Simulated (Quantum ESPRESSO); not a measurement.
# Sc3InB (Pm-3m): the B K absorption edge

Aim: the near-edge shape at the B K edge of Sc3InB (Pm-3m), and what the core hole does to it.

Main program and level: Quantum ESPRESSO 7.5; X-ray absorption near-edge structure, plane-wave PAW PBEsol, one-electron final states by a Lanczos continued fraction.

## (1) The structure

Symmetry: Pm-3m, No. 221, cubic system. Conventional cell: a = 4.560 Å, b = 4.560 Å, c = 4.560 Å, α = 90.00°, β = 90.00°, γ = 90.00°. In has 12 Sc at 3.22 Å nearest. Nearest to Sc lie 2 B at 2.28 Å and 8 Sc at 3.22 Å and 4 In at 3.22 Å. B has 6 Sc at 2.28 Å nearest. Farther neighbours are not listed.

## (2) Ground state of the crystal

A plain self-consistent run shows whether there is a gap, which decides the set-up of the core-hole run.

File scf.in:

```
&control
   calculation='scf', prefix='x', pseudo_dir='../pp', outdir='tmp', tprnfor=.true.
/
&system
   ibrav=0, nat=5, ntyp=3, nbnd=30
   ecutwfc=56, ecutrho=450
   occupations='smearing', smearing='mv', degauss=0.015
/
&electrons
   conv_thr=5.0e-08, electron_maxstep=120
   mixing_beta=0.5
/
ATOMIC_SPECIES
In 1.0 In.pbesol-dn-kjpaw.UPF
Sc 1.0 Sc.pbesol-spn-kjpaw.UPF
B3 1.0 B.pbesol-n-kjpaw.UPF
CELL_PARAMETERS angstrom
  4.56000000 0.00000000 0.00000000
  0.00000000 4.56000000 0.00000000
  0.00000000 0.00000000 4.56000000
ATOMIC_POSITIONS crystal
In   0.00000000 0.00000000 0.00000000
Sc   0.50000000 0.50000000 0.00000000
Sc   0.50000000 0.00000000 0.50000000
Sc   0.00000000 0.50000000 0.50000000
B3   0.50000000 0.50000000 0.50000000
K_POINTS automatic
6 6 6 0 0 0
```

File In.pbesol-dn-kjpaw.ld1.in:

```
&input
   title='In', zed=49., rel=1, iswitch=3, dft='PBESOL',
   config='[Kr] 5s2 5p1 4d10'
/
&inputp
   file_pseudopw='In.pbesol-dn-kjpaw.UPF', author='',
   lpaw=.true.,
   pseudotype=3,
   lloc=-1,
   rcloc=1.9,
   which_augfun='PSQ',
   rmatch_augfun_nc=.true.,
   nlcc=.true.,
   new_core_ps=.true.,
   rcore=1.2,
   tm=.true.,
   lgipaw_reconstruction=.true., use_paw_as_gipaw=.true.
/
6
5S  1  0  2.00  0.00  1.80  2.00  0.0
5S  1  0  0.00  3.00  1.80  2.00  0.0
5P  2  1  1.00  0.00  1.90  2.50  0.0
5P  2  1  0.00  6.00  1.90  2.50  0.0
4D  3  2 10.00  0.00  1.40  1.70  0.0
4D  3  2  0.00  5.00  1.40  1.70  0.0
```

File Sc.pbesol-spn-kjpaw.ld1.in:

```
&input
   title='Sc', zed=21., rel=1, iswitch=3, dft='PBESOL',
   config='[Ar] 4s2 4p0 3d1'
/
&inputp
   file_pseudopw='Sc.pbesol-spn-kjpaw.UPF', author='',
   lpaw=.true.,
   pseudotype=3,
   lloc=-1,
   rcloc=1.2,
   which_augfun='PSQ',
   rmatch_augfun_nc=.true.,
   nlcc=.true.,
   new_core_ps=.true.,
   rcore=0.8,
   tm=.true.,
   lgipaw_reconstruction=.true., use_paw_as_gipaw=.true.
/
6
3S  1  0  2.00  0.00  0.90  1.30  0.0
4S  2  0  2.00  0.00  0.90  1.30  0.0
3P  2  1  6.00  0.00  0.90  1.45  0.0
4P  3  1  0.00  7.00  0.90  1.45  0.0
3D  3  2  1.00  0.00  1.00  1.50  0.0
3D  3  2  0.00  6.00  1.00  1.50  0.0
```

File B.pbesol-n-kjpaw.ld1.in:

```
&input
   title='B', zed=5., rel=1, iswitch=3, dft='PBESOL',
   config='[He] 2s2 2p1'
/
&inputp
   file_pseudopw='B.pbesol-n-kjpaw.UPF', author='',
   lpaw=.true.,
   pseudotype=3,
   lloc=-1,
   rcloc=1.2,
   which_augfun='PSQ',
   rmatch_augfun_nc=.true.,
   nlcc=.true.,
   new_core_ps=.true.,
   rcore=0.9,
   tm=.true.,
   lgipaw_reconstruction=.true., use_paw_as_gipaw=.true.
/
4
2S  1  0  2.00  0.00  1.00  1.20  0.0
2S  1  0  0.00  3.00  1.00  1.20  0.0
2P  2  1  1.00  0.00  1.00  1.40  0.0
2P  2  1  0.00  1.50  1.00  1.40  0.0
```

Launch:

```console
$ OMP_NUM_THREADS=1 mpirun --oversubscribe --bind-to none -np 4 pw.x -nk 4 -in scf.in > scf.out
```

Output:

```text
     [... banner and references ...]
using ibrav=0 with symmetry is DISCOURAGED, use correct ibrav instead

     G-vector sticks info
     --------------------

     Using Slab Decomposition

     bravais-lattice index     =            0
     lattice parameter (alat)  =       8.6172  a.u.
     unit-cell volume          =     639.8691 (a.u.)^3
     number of atoms/cell      =            5
     number of atomic types    =            3
     number of electrons       =        49.00
     number of Kohn-Sham states=           30
     kinetic-energy cutoff     =      56.0000  Ry
     charge density cutoff     =     450.0000  Ry
     scf convergence threshold =      5.0E-08
     mixing beta               =       0.5000
     number of iterations used =            8  plain     mixing
     Exchange-correlation= SLA  PW   PSX  PSC
                           (   1   4  10   8   0   0   0)

     celldm(1)=   8.617151  celldm(2)=   0.000000  celldm(3)=   0.000000
     celldm(4)=   0.000000  celldm(5)=   0.000000  celldm(6)=   0.000000

     crystal axes: (cart. coord. in units of alat)
               a(1) = (   1.000000   0.000000   0.000000 )
               a(2) = (   0.000000   1.000000   0.000000 )
               a(3) = (   0.000000   0.000000   1.000000 )

     reciprocal axes: (cart. coord. in units 2 pi/alat)
               b(1) = (  1.000000  0.000000  0.000000 )
               b(2) = (  0.000000  1.000000  0.000000 )
               b(3) = (  0.000000  0.000000  1.000000 )

     PseudoPot. #1 for In:     Pseudo is Projector augmented-wave + core cor, Zval = 13.0

     PseudoPot. #2 for Sc:     Pseudo is Projector augmented-wave + core cor, Zval = 11.0

     ../pp/B.pbesol-n-kjpaw.UPF
     Pseudo is Projector augmented-wave + core cor, Zval =  3.0
     Shape of augmentation charge: PSQ
     Using radial grid of 1059 points,  4 beta functions with:
                l(1) =   0
                l(2) =   0
                l(3) =   1
                l(4) =   1
     Q(r) pseudized with 0 coefficients

     atomic species   valence    mass     pseudopotential
     In               13.00     1.00000     In( 1.00)
     Sc               11.00     1.00000     Sc( 1.00)
     B3                3.00     1.00000     B ( 1.00)

     48 Sym. Ops., with inversion, found

   Cartesian axes

     site n.     atom                  positions (alat units)
         1        In     tau(   1) = (   0.0000000   0.0000000   0.0000000  )
         2        Sc     tau(   2) = (   0.5000000   0.5000000   0.0000000  )
         3        Sc     tau(   3) = (   0.5000000   0.0000000   0.5000000  )
         4        Sc     tau(   4) = (   0.0000000   0.5000000   0.5000000  )
         5        B3     tau(   5) = (   0.5000000   0.5000000   0.5000000  )

     number of k points=    20  Marzari-Vanderbilt smearing, width (Ry)=  0.0150
                       cart. coord. in units 2pi/alat
        k(    1) = (   0.0000000   0.0000000   0.0000000), wk =   0.0092593
        k(    2) = (   0.0000000   0.0000000   0.1666667), wk =   0.0555556
        k(    3) = (   0.0000000   0.0000000   0.3333333), wk =   0.0555556
        k(    4) = (   0.0000000   0.0000000  -0.5000000), wk =   0.0277778
        k(    5) = (   0.0000000   0.1666667   0.1666667), wk =   0.1111111
[...]
k(   18) = (   0.3333333   0.3333333  -0.5000000), wk =   0.1111111
        k(   19) = (   0.3333333  -0.5000000  -0.5000000), wk =   0.0555556
        k(   20) = (  -0.5000000  -0.5000000  -0.5000000), wk =   0.0092593

     Dense  grid:   103311 G-vectors     FFT dimensions: (  60,  60,  60)

     Smooth grid:    36257 G-vectors     FFT dimensions: (  45,  45,  45)

     Initial potential from superposition of free atoms

     starting charge      48.9892, renormalised to      49.0000
     Starting wfcs are   43 randomized atomic wfcs
     Checking if some PAW data can be deallocated...

[...]
estimated scf accuracy    <       0.00000009 Ry

     iteration # 30     ecut=    56.00 Ry     beta= 0.50
     Davidson diagonalization with overlap
     ethr =  1.91E-10,  avg # of iterations =  6.8

     total energy              =    -882.14126042 Ry
     estimated scf accuracy    <       0.00000005 Ry

     iteration # 31     ecut=    56.00 Ry     beta= 0.50
     Davidson diagonalization with overlap
     ethr =  1.03E-10,  avg # of iterations =  1.6

     End of self-consistent calculation

          k = 0.0000 0.0000 0.0000 (  4553 PWs)   bands (ev):

   -38.2799 -38.2043 -38.2043 -17.1626 -17.1626 -17.1626 -17.0108 -17.0108
   -17.0108 -16.7862 -16.7862 -16.7862  -3.0669  -3.0669  -3.0595  -3.0595
    -3.0595   2.7097   5.0496  10.1943  10.1943  10.1943  10.2528  10.2528
    10.6008  10.6008  10.6008  13.2722  13.2725  13.2730

          k = 0.0000 0.0000 0.1667 (  4533 PWs)   bands (ev):

   -38.2754 -38.2088 -38.2042 -17.1507 -17.1507 -17.1459 -17.0148 -17.0148
   -17.0124 -16.8068 -16.7944 -16.7944  -3.0644  -3.0590  -3.0590  -3.0577
[...]
10.4657  10.6677  10.7216  12.4847  13.1422  13.1422

          k = 0.0000 0.0000 0.3333 (  4532 PWs)   bands (ev):

[...]
10.2037  10.8228  10.9603  12.1817  13.1429  13.1445

          k = 0.0000 0.0000-0.5000 (  4524 PWs)   bands (ev):

[...]
10.0560  10.9160  11.3383  12.3194  12.7029  13.1702

          k = 0.0000 0.1667 0.1667 (  4525 PWs)   bands (ev):

[...]
10.6650  10.8554  10.9010  12.7328  12.7977  12.8159

          k = 0.0000 0.1667 0.3333 (  4530 PWs)   bands (ev):

[...]
k = 0.0000 0.1667-0.5000 (  4530 PWs)   bands (ev):

[...]
k = 0.0000 0.3333 0.3333 (  4516 PWs)   bands (ev):

[...]
k = 0.0000 0.3333-0.5000 (  4512 PWs)   bands (ev):

[...]
k = 0.0000-0.5000-0.5000 (  4500 PWs)   bands (ev):

[...]
k = 0.1667 0.1667 0.1667 (  4518 PWs)   bands (ev):

[...]
k = 0.1667 0.1667 0.3333 (  4532 PWs)   bands (ev):

[...]
k = 0.1667 0.1667-0.5000 (  4532 PWs)   bands (ev):

[...]
k = 0.1667 0.3333 0.3333 (  4526 PWs)   bands (ev):

[...]
k = 0.1667 0.3333-0.5000 (  4518 PWs)   bands (ev):

[...]
k = 0.1667-0.5000-0.5000 (  4536 PWs)   bands (ev):

[...]
k = 0.3333 0.3333 0.3333 (  4530 PWs)   bands (ev):

[...]
k = 0.3333 0.3333-0.5000 (  4524 PWs)   bands (ev):

[...]
9.7275  12.0779  12.1201  12.4205  12.4605  12.4700

          k = 0.3333-0.5000-0.5000 (  4544 PWs)   bands (ev):

[...]
9.6661  12.2252  12.2253  12.3542  12.3542  12.3713

          k =-0.5000-0.5000-0.5000 (  4632 PWs)   bands (ev):

   -38.2292 -38.2292 -38.2292 -17.2117 -17.1790 -17.1790 -17.1790 -16.9084
   -16.9084 -16.9084 -16.7191 -16.7191  -3.0725  -3.0725  -3.0725  -3.0222
    -3.0222   5.6738   6.0242   7.6267   7.6267   7.6267   9.5431   9.5431
     9.5431  12.2355  12.2355  12.2356  12.2863  12.2865

     the Fermi energy is    10.2207 ev

!    total energy              =    -882.14126039 Ry
     total all-electron energy =    -16387.695311 Ry
     estimated scf accuracy    <       0.00000003 Ry
     smearing contrib. (-TS)   =       0.00241470 Ry
     internal energy E=F+TS    =    -882.14367510 Ry

     The total energy is F=E-TS. E is the sum of the following terms:
     one-electron contribution =    -126.34657392 Ry
     hartree contribution      =      88.12683288 Ry
     xc contribution           =    -100.76737463 Ry
     ewald contribution        =    -294.67252072 Ry
     one-center paw contrib.   =    -448.48403870 Ry

     convergence has been achieved in  31 iterations

     Forces acting on atoms (cartesian axes, Ry/au):

     atom    1 type  1   force =     0.00000000    0.00000000    0.00000000
     atom    2 type  2   force =     0.00000000    0.00000000    0.00000000
     atom    3 type  2   force =     0.00000000    0.00000000    0.00000000
     atom    4 type  2   force =     0.00000000    0.00000000    0.00000000
     atom    5 type  3   force =     0.00000000    0.00000000    0.00000000

     Total force =     0.000000     Total SCF correction =     0.000000

     XML data file, charge density, pseudopotentials, collected wavefunctions

=------------------------------------------------------------------------------=
   JOB DONE.
=------------------------------------------------------------------------------=
```

It took 77 s on 4 MPI ranks of Arm Neoverse V1, shared host; peak memory 0.21 GiB; 5.1 min of CPU time.

Absorbing atoms carry a label of their own (element plus a letter or digit), as the spectrum program needs them as separate species.

The mesh shows no gap, so the system is treated as a metal and the core electron is put at the Fermi level (neutral cell).

## (3) Spectrum without a core hole, B atom 5

Without a hole the spectrum is the empty density of states of the right symmetry on the absorber, weighted by matrix elements. It needs only the small cell and serves as the baseline.

The absorber has 6 Sc at 2.28 Å (octahedral, site symmetry m-3m).

File xspectra.in:

```
&input_xspectra
   calculation='xanes_dipole', edge='K'
   prefix='x', outdir='tmp', xiabs=3, xe0=10.2207
   xonly_plot=.false., x_save_file='xanes.sav'
   xniter=3000, xcheck_conv=20, xerror=0.005
   xcoordcrys=.false., xepsilon(1)=1, xepsilon(2)=0, xepsilon(3)=0
/
&plot
   xnepoint=413, xemin=-10, xemax=45, terminator=.true., cut_occ_states=.true.
   xgamma=0.4
/
&pseudos
   filecore='../B.wfc'
/
&cut_occ
   cut_desmooth=0.1, cut_stepl=0.05, cut_stepu=0.05, cut_ierror=1e-5
/
7 7 7 0 0 0
```

Launch:

```console
$ OMP_NUM_THREADS=1 mpirun --oversubscribe --bind-to none -np 4 xspectra.x -nk 4 -in xspectra.in > xspectra.out
```

Output:

```text
     [... banner and references ...]
Reading input_file

     calculation: xanes_dipole

     xepsilon  [cartesian coordinates]:   1.000000   0.000000   0.000000

     xonly_plot: FALSE
        => complete calculation: Lanczos + spectrum plot

     filecore (core-wavefunction file): ../B.wfc

     main plot parameters:
        cut_occ_states: TRUE
        gamma_mode:  constant
        -> using xgamma [eV]:  0.40
        xemin [eV]: -10.00
        xemax [eV]:  45.00
        xnepoint:  413
        xe0 [eV]:  10.220700 (energy zero read in input file)

[...]
Results of STEP 1 successfully written in x_save_file
     x_save_file name:
     ->  xanes.sav
     x_save_file version:  2

     ... End STEP 1 ...

     ... Begin STEP 2 ...

     The spectrum is calculated using the following parameters:
        xe0 [eV]:   10.2207
        the occupied states are elimintate from the spectrum
        xemin [eV]: -10.00
        xemax [eV]:  45.00
        xnepoint:  413
        constant broadening parameter [eV]:    0.400
        Core level energy [eV]:  -188.0
         (from electron binding energy of neutral atoms in X-ray data booklet)

     Cross-section successfully written in xanes.dat

     ... End STEP 2 ...

                                END JOB XSpectra
```

It took 2.5 min on 4 MPI ranks; peak memory 0.17 GiB; 9.9 min of CPU time.

The B K spectrum, B atom 5, no core hole (energy from the energy zero of the input (xe0, at the border of filled and empty states); intensity scaled to a mean of 1 over the first 20 eV; the points at xe0, where the cut of filled states can leave a spike, are interpolated):

| E (eV) | intensity |
| --- | --- |
| -2.0 | 0.04 |
| -1.4 | 0.06 |
| -0.8 | 0.11 |
| -0.2 | 0.27 |
| 0.4 | 0.42 |
| 1.0 | 0.33 |
| 1.6 | 0.40 |
| 2.2 | 0.77 |
| 2.8 | 0.69 |
| 3.4 | 0.46 |
| 4.0 | 0.55 |
| 4.6 | 0.71 |
| 5.2 | 1.08 |
| 5.8 | 1.74 |
| 6.4 | 1.23 |
| 7.0 | 1.03 |
| 7.6 | 1.04 |
| 8.2 | 1.29 |
| 8.8 | 1.15 |
| 9.4 | 1.26 |
| 10.0 | 1.18 |
| 10.6 | 1.07 |
| 11.2 | 1.10 |
| 11.8 | 1.01 |
| 12.4 | 1.11 |
| 13.0 | 1.49 |
| 13.6 | 1.64 |
| 14.2 | 1.95 |
| 14.8 | 1.82 |
| 15.4 | 1.25 |
| 16.0 | 0.74 |
| 16.6 | 0.59 |
| 17.2 | 0.71 |
| 17.8 | 0.71 |
| 18.4 | 0.84 |
| 19.0 | 0.97 |
| 19.6 | 0.93 |
| 20.2 | 0.67 |
| 20.8 | 0.65 |
| 21.4 | 0.69 |
| 22.0 | 0.78 |
| 22.6 | 0.90 |
| 23.2 | 1.14 |
| 23.8 | 1.04 |
| 24.4 | 0.97 |
| 25.0 | 0.86 |
| 25.6 | 0.86 |
| 26.2 | 0.76 |
| 26.8 | 0.74 |
| 27.4 | 0.86 |
| 28.0 | 1.07 |
| 28.6 | 1.11 |
| 29.2 | 1.01 |
| 29.8 | 0.87 |
| 30.4 | 0.70 |
| 31.0 | 0.74 |
| 31.6 | 0.89 |

Main maxima below 24 eV (height): 0.3 eV (0.44), 5.9 eV (1.76), 8.3 eV (1.31), 9.5 eV (1.27), 11.1 eV (1.11), 14.4 eV (1.98) and 23.4 eV (1.19). A K edge sees empty p states on the absorber.

## (4) Another broadening

The final state's lifetime shortens with energy, so measured features broaden above the edge; the saved Lanczos coefficients are redrawn with a width that grows.

File xspectra_plot.in:

```
&input_xspectra
   calculation='xanes_dipole', edge='K'
   prefix='x', outdir='tmp', xiabs=3, xe0=10.2207
   xonly_plot=.true., x_save_file='xanes.sav'
   xniter=3000, xcheck_conv=20, xerror=0.005
   xcoordcrys=.false., xepsilon(1)=1, xepsilon(2)=0, xepsilon(3)=0
/
&plot
   xnepoint=413, xemin=-10, xemax=45, terminator=.true., cut_occ_states=.true.
   gamma_mode='variable', gamma_energy(1)=4, gamma_energy(2)=25, gamma_value(1)=0.3, gamma_value(2)=2.5
/
&pseudos
   filecore='../B.wfc'
/
&cut_occ
   cut_desmooth=0.1, cut_stepl=0.05, cut_stepu=0.05, cut_ierror=1e-5
/
7 7 7 0 0 0
```

Launch:

```console
$ OMP_NUM_THREADS=1 xspectra.x -in xspectra_plot.in > xspectra_plot.out
```

Output:

```text
     [... banner and references ...]
Reading input_file
     -------------------------------------------------------------------------

     calculation: xanes_dipole

     xonly_plot: TRUE
        => only the spectrum plot

     main plot parameters:
        cut_occ_states: TRUE
        gamma_mode:  variable
        -> first, constant up to point ( 4.00, 0.30) [eV]
        -> then, linear up to point (25.00, 2.50) [eV]
        -> finally, constant up to xemax
        xemin [eV]: -10.00
        xemax [eV]:  45.00
        xnepoint:  413
[...]
xemin [eV]: -10.00
        xemax [eV]:  45.00
        xnepoint:  413
        energy-dependent broadening parameter:
         -> first, constant up to point ( 4.00, 0.30) [eV]
         -> then, linear up to point (25.00, 2.50) [eV]
         -> finally, constant up to xemax
        Core level energy [eV]:  -188.0
         (from electron binding energy of neutral atoms in X-ray data booklet)

     Cross-section successfully written in xanes.dat

     -------------------------------------------------------------------------
                                END JOB XSpectra
     -------------------------------------------------------------------------
[key lines of the parts left out:]
Fermi level [eV]:  10.4657
```

Elapsed: 4.6 s, on 1 MPI rank; peak memory 0.05 GiB.

With a Lorentzian half width 0.3 eV up to 4 eV, rising linearly to 2.5 eV at 25 eV, the maxima are 0.1 eV (0.53), 2.3 eV (0.94), 5.9 eV (1.65), 8.3 eV (1.22), 14.0 eV (1.45) and 23.8 eV (0.91).

## (5) Reference energy of the supercell

The photon energy needs a difference of total energies, so the cell and mesh of the coming hole run are first run without a hole.

File scf.in:

```
&control
   calculation='scf', prefix='x', pseudo_dir='../pp', outdir='tmp', tprnfor=.true.
/
&system
   ibrav=0, nat=10, ntyp=3, nbnd=60
   ecutwfc=56, ecutrho=450
   occupations='smearing', smearing='mv', degauss=0.015
/
&electrons
   conv_thr=1.0e-07, electron_maxstep=120
   mixing_beta=0.5
/
ATOMIC_SPECIES
In 1.0 In.pbesol-dn-kjpaw.UPF
Sc 1.0 Sc.pbesol-spn-kjpaw.UPF
B 1.0 B.pbesol-n-kjpaw.UPF
CELL_PARAMETERS angstrom
  4.56000000 0.00000000 4.56000000
  0.00000000 4.56000000 4.56000000
  -4.56000000 0.00000000 4.56000000
ATOMIC_POSITIONS crystal
In   0.00000000 0.00000000 0.00000000
In   0.50000000 0.00000000 0.50000000
Sc   0.00000000 0.50000000 0.50000000
Sc   0.50000000 0.50000000 0.00000000
Sc   0.50000000 0.00000000 0.00000000
Sc   0.00000000 0.00000000 0.50000000
Sc   0.00000000 0.50000000 0.00000000
Sc   0.50000000 0.50000000 0.50000000
B    0.25000000 0.50000000 0.75000000
B    0.75000000 0.50000000 0.25000000
K_POINTS automatic
6 6 6 0 0 0
```

Launch:

```console
$ OMP_NUM_THREADS=1 mpirun --oversubscribe --bind-to none -np 4 pw.x -nk 4 -in scf.in > scf.out
```

Output:

```text
     [... banner and references ...]
[banner, memory and clock lines left out]
Found identity + ( -0.5000  0.0000 -0.5000) symmetry
     This is a supercell, fractional translations are disabled
     using ibrav=0 with symmetry is DISCOURAGED, use correct ibrav instead

     G-vector sticks info

     bravais-lattice index     =            0
     lattice parameter (alat)  =      12.1865  a.u.
     unit-cell volume          =    1279.7382 (a.u.)^3
[...]
atom    1 type  1   force =     0.00000000   -0.00000000    0.00000000
     atom    2 type  1   force =     0.00000000   -0.00000000    0.00000000
     atom    3 type  2   force =    -0.00000000   -0.00000000    0.00000000
[...]
atom    9 type  3   force =    -0.00000000   -0.00000000   -0.00000000
     atom   10 type  3   force =     0.00000000    0.00000000   -0.00000000

     Total force =     0.000000     Total SCF correction =     0.000000

     XML data file, charge density, pseudopotentials, collected wavefunctions
[key lines of the parts left out:]
!    total energy              =   -1764.28386238 Ry
the Fermi energy is    10.2175 ev
convergence has been achieved in  32 iterations
```

Wall time 4.2 min (4 MPI ranks); peak memory 0.4 GiB.

Reference energy: -445931.925 eV with the cores included.

[end of part 1 of 4]

[Banner, clock and machine lines of the logs are left out without a mark of their own.]

[Logs are printed without paths, hosts, clocks, repeated set-up lines and the standing remarks that a program may print on its own settings, such as how far it seeks lower states.]

[Hosts, paths, dates, database ids (printed as entryN), source tags and the programs' standing remarks are cut or masked in the printed files.]

[Lists of maxima count a maximum above −3 eV only where it reaches 4 % of the highest in the window and stands out from its surroundings by 2 % of it (1.5 % where it reaches 55 %); shoulders and weaker maxima are passed over, and of the rest the first, up to two pre-edge ones and the few strongest are named.]
